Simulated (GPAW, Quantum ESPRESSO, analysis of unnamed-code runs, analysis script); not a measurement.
Entries from a set of simulations; values are calculated unless marked as measured.

**Where V_O puts its levels in Li2O (Fm-3m) (Quantum ESPRESSO)**

The cell holds 80 atoms: 54 Li and 26 O. Cell: a = 9.719 Å, b = 9.719 Å, c = 9.719 Å, α = 60.0°, β = 60.0°, γ = 60.0°. It derives from Li2O (space group Fm-3m). Nearest the centre at fractional (0.667, 0.333, 0.667): Li31 at 2.16 Å, Li58 at 2.16 Å, Li62 at 2.16 Å, Li44 at 2.16 Å, Li68 at 2.16 Å, Li40 at 2.16 Å, Li34 at 2.17 Å, Li71 at 2.17 Å. The cell carries charge +1.

```
method                                                                                                     : Quantum ESPRESSO plane-wave DFT, PBEsol, GBRV 1.5 PBEsol potentials; relaxation of all atoms of a defect supercell at fixed charge in a uniform background (and 2 further levels or steps)
program                                                                                                    : Quantum ESPRESSO 7.5 and analysis script
settings of one run                                                                                        : k points one point (1/4, 1/4, 1/4), cutoff 544.228 eV, 163 bands, potential files Li: li_pbesol_v1.4.uspp.F.UPF, O: o_pbesol_v1.2.uspp.F.UPF, valence Li: 3.0, O: 6.0 e, potential kinds Li: us, O: us, pp set GBRV 1.5 PBEsol, ecut scale 0.9, cell from relaxed with Quantum ESPRESSO at this level in an earlier run
cost                                                                                                       : 4 runs, 76 min in all on 4 MPI ranks of Arm Neoverse V1, shared host (the runs of this entry)
notes                                                                                                      : The cell carries charge +1 in a uniform background. The program’s warnings: the system is metallic, specify occupations. Of the steps between neighbouring charges, (0/−1) (5.58 eV) lies outside the gap. Where such a step puts a carrier into a host band, it costs more at these k-points than at the band edge (no band-filling term is applied), and its value means little; where the carrier stays bound, the too small gap or a large relaxation puts the step outside. What this leaves open: one k-point off the zone centre stands for the whole zone; PBEsol makes the gap too small and tends to spread out bound carriers.
gap of the host                                                                                            : 4.89 eV
level (plus 2/plus 1)                                                                                      : 1.24 eV above the valence top
level (plus 1/0)                                                                                           : 2.53 eV above the valence top
formation energy at charge plus 2, Fermi level at the valence top, the exchanged atoms from their elements : 2.83 eV
formation energy at charge plus 1, Fermi level at the valence top, the exchanged atoms from their elements : 4.07 eV
formation energy at charge 0, Fermi level at the valence top, the exchanged atoms from their elements      : 6.61 eV
```

With Quantum ESPRESSO, V_O has (+2/+1) at 1.24 and (+1/0) at 2.53 eV above the valence top, in a gap of 4.89 eV (charges −1 to +2 were run). The largest correction, 0.872 eV at charge +2, is 1.294 eV from the point charge and -0.422 eV from the shift.

[Logs are printed without paths, hosts, clocks, repeated set-up lines and the standing remarks that a program may print on its own settings, such as how far it seeks lower states.]

[Hosts, paths, dates, database ids (printed as entryN), source tags and the programs' standing remarks are cut or masked in the printed files.]
